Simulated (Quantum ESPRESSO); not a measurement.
# Cu K edge and coordination

What changes at the Cu K edge between sites of different coordination?

Each spectrum comes from a core-hole supercell calculation (Quantum ESPRESSO XSpectra, LDA, excited-electron core hole (neutral cell), supercells with 5.4 to 6.0 Å between holes, Lorentzian half width 0.78 eV up to 4 eV, rising linearly to 1.75 eV at 25 eV (folded afterwards from narrower runs)). Logs are left out.

## (1) The absorbers

| crystal | absorber's surroundings | own zero (eV) | rising edge (eV) | first and strongest maxima up to 30 eV above its own zero, eV (height) |
| --- | --- | --- | --- | --- |
| CuS2 (C2) | 2 S at 2.24 Å and 2 S at 2.31 Å (distorted tetrahedral, site symmetry 2) | 8965.4 | 8969.3 | 7.0 eV (1.29), 13.8 eV (1.20) and 22.0 eV (1.31) |
| CuS (Fm-3m) | 6 S at 2.44 Å (octahedral, site symmetry m-3m) | 8965.3 | 8969.1 | 7.2 eV (1.36), 13.8 eV (1.34), 17.0 eV (1.36) and 28.2 eV (1.26) |

The rising edge is the photon energy at which the scaled intensity last rises through 0.6 before the main maximum (total-energy differences, less 29.8 eV, the free-atom term for the hole's spin); it carries a common error. In the free atom LDA prices this hole about 18 eV below PBE, which is itself good to a few eV.

## (2) The spectra

Energy from 8965.3 eV, the lowest zero; each curve has a mean of 1 over its first 20 eV:

| E (eV) | CuS2 | CuS |
| --- | --- | --- |
| -2.00 | 0.08 | 0.07 |
| -1.25 | 0.10 | 0.09 |
| -0.50 | 0.13 | 0.12 |
| 0.25 | 0.18 | 0.16 |
| 1.00 | 0.24 | 0.18 |
| 1.75 | 0.34 | 0.22 |
| 2.50 | 0.43 | 0.31 |
| 3.25 | 0.49 | 0.46 |
| 4.00 | 0.61 | 0.69 |
| 4.75 | 0.80 | 0.93 |
| 5.50 | 0.99 | 1.12 |
| 6.25 | 1.20 | 1.26 |
| 7.00 | 1.29 | 1.35 |
| 7.75 | 1.25 | 1.30 |
| 8.50 | 1.16 | 1.20 |
| 9.25 | 1.14 | 1.11 |
| 10.00 | 1.17 | 1.01 |
| 10.75 | 1.19 | 0.97 |
| 11.50 | 1.19 | 0.98 |
| 12.25 | 1.20 | 1.10 |
| 13.00 | 1.20 | 1.26 |
| 13.75 | 1.20 | 1.34 |
| 14.50 | 1.19 | 1.31 |
| 15.25 | 1.17 | 1.29 |
| 16.00 | 1.17 | 1.32 |
| 16.75 | 1.17 | 1.36 |
| 17.50 | 1.18 | 1.33 |
| 18.25 | 1.19 | 1.21 |
| 19.00 | 1.21 | 1.11 |
| 19.75 | 1.23 | 1.05 |
| 20.50 | 1.26 | 1.00 |
| 21.25 | 1.29 | 1.00 |
| 22.00 | 1.31 | 1.06 |
| 22.75 | 1.30 | 1.13 |
| 23.50 | 1.29 | 1.17 |
| 24.25 | 1.29 | 1.21 |
| 25.00 | 1.28 | 1.22 |
| 25.75 | 1.28 | 1.22 |
| 26.50 | 1.28 | 1.22 |
| 27.25 | 1.28 | 1.24 |
| 28.00 | 1.27 | 1.26 |
| 28.75 | 1.25 | 1.25 |
| 29.50 | 1.22 | 1.18 |
| 30.25 | 1.20 | 1.08 |
| 31.00 | 1.20 | 0.96 |
| 31.75 | 1.21 | 0.88 |

## (3) Reading

After the best relative shift (up to 4 eV allowed) the shapes differ by 12 % r.m.s. (of the curve's own r.m.s. level). Between 0 and 30 eV on the axis shown, they part most near 21.2 eV, where CuS2 (C2) is higher by 0.3. The rising edges span 0.3 eV, lowest for CuS (Fm-3m). A K edge sees empty p states on the absorber.

 Lifetime broadening is put in by hand, and intensities beyond about 20 eV depend on it. An odd electron count makes a spin-paired run metallic (right for a metal, not for a magnetic or distorted insulator) in CuS2 (C2) and CuS (Fm-3m). All cells keep the holes under 6.5 Å apart, so shapes are probably not fully converged. The structures are entries of the Materials Project (computed), used as given.

Measured cost of this study's runs, whether or not they are used above (LDA), on shared hosts:

| program | run | formula | atoms | k-mesh | cutoff | core hole | hardware | wall time |
| --- | --- | --- | --- | --- | --- | --- | --- | --- |
| Quantum ESPRESSO's pw.x | SCF | CuS | 2 | 9×9×9 | 61 Ry | – | 4 MPI ranks of AMD EPYC 7R13 (Zen 3) | 3.8 s |
| Quantum ESPRESSO's pw.x | SCF | CuS | 12 | 5×5×5 | 61 Ry | – | 4 MPI ranks of AMD EPYC 7R13 (Zen 3) | 1.7 min |
| Quantum ESPRESSO's ld1.x | pseudopotential | CuS | 12 | – | – | XCH | 1 thread of AMD EPYC 7R13 (Zen 3) | 0.88 s |
| Quantum ESPRESSO's pw.x | SCF | CuS | 12 | 5×5×5 | 61 Ry | XCH | 4 MPI ranks of AMD EPYC 7R13 (Zen 3) | 1.8 min |
| Quantum ESPRESSO's xspectra.x | absorption spectrum | CuS | 12 | 4×5×5 | 61 Ry | XCH | 4 MPI ranks of AMD EPYC 7R13 (Zen 3) | 3.5 min |
| Quantum ESPRESSO's pw.x | SCF | CuS2 | 3 | 8×8×6 | 61 Ry | – | 4 MPI ranks of AMD EPYC 9R45 (Zen 5) | 13 s |
| Quantum ESPRESSO's pw.x | SCF | CuS2 | 9 | 6×6×6 | 61 Ry | – | 4 MPI ranks of AMD EPYC 9R45 (Zen 5) | 78 s |
| Quantum ESPRESSO's ld1.x | pseudopotential | CuS2 | 9 | – | – | XCH | 1 thread of AMD EPYC 9R45 (Zen 5) | 0.81 s |
| Quantum ESPRESSO's pw.x | SCF | CuS2 | 9 | 6×6×6 | 61 Ry | XCH | 4 MPI ranks of AMD EPYC 9R45 (Zen 5) | 81 s |
| Quantum ESPRESSO's xspectra.x | absorption spectrum | CuS2 | 9 | 5×5×5 | 61 Ry | XCH | 4 MPI ranks of AMD EPYC 9R45 (Zen 5) | 4.5 min |
| Quantum ESPRESSO's pw.x | SCF | CuS2 | 9 | 4×4×4 | 61 Ry | – | 4 MPI ranks of AMD EPYC 9R45 (Zen 5) | 30 s |

Each time is that of one step. Some steps read the files of earlier runs, which need not all be listed here.

[Hosts, paths, dates, database ids (printed as entryN), source tags and the programs' standing remarks are cut or masked in the printed files.]

[This study's Quantum ESPRESSO runs used version 7.5.]
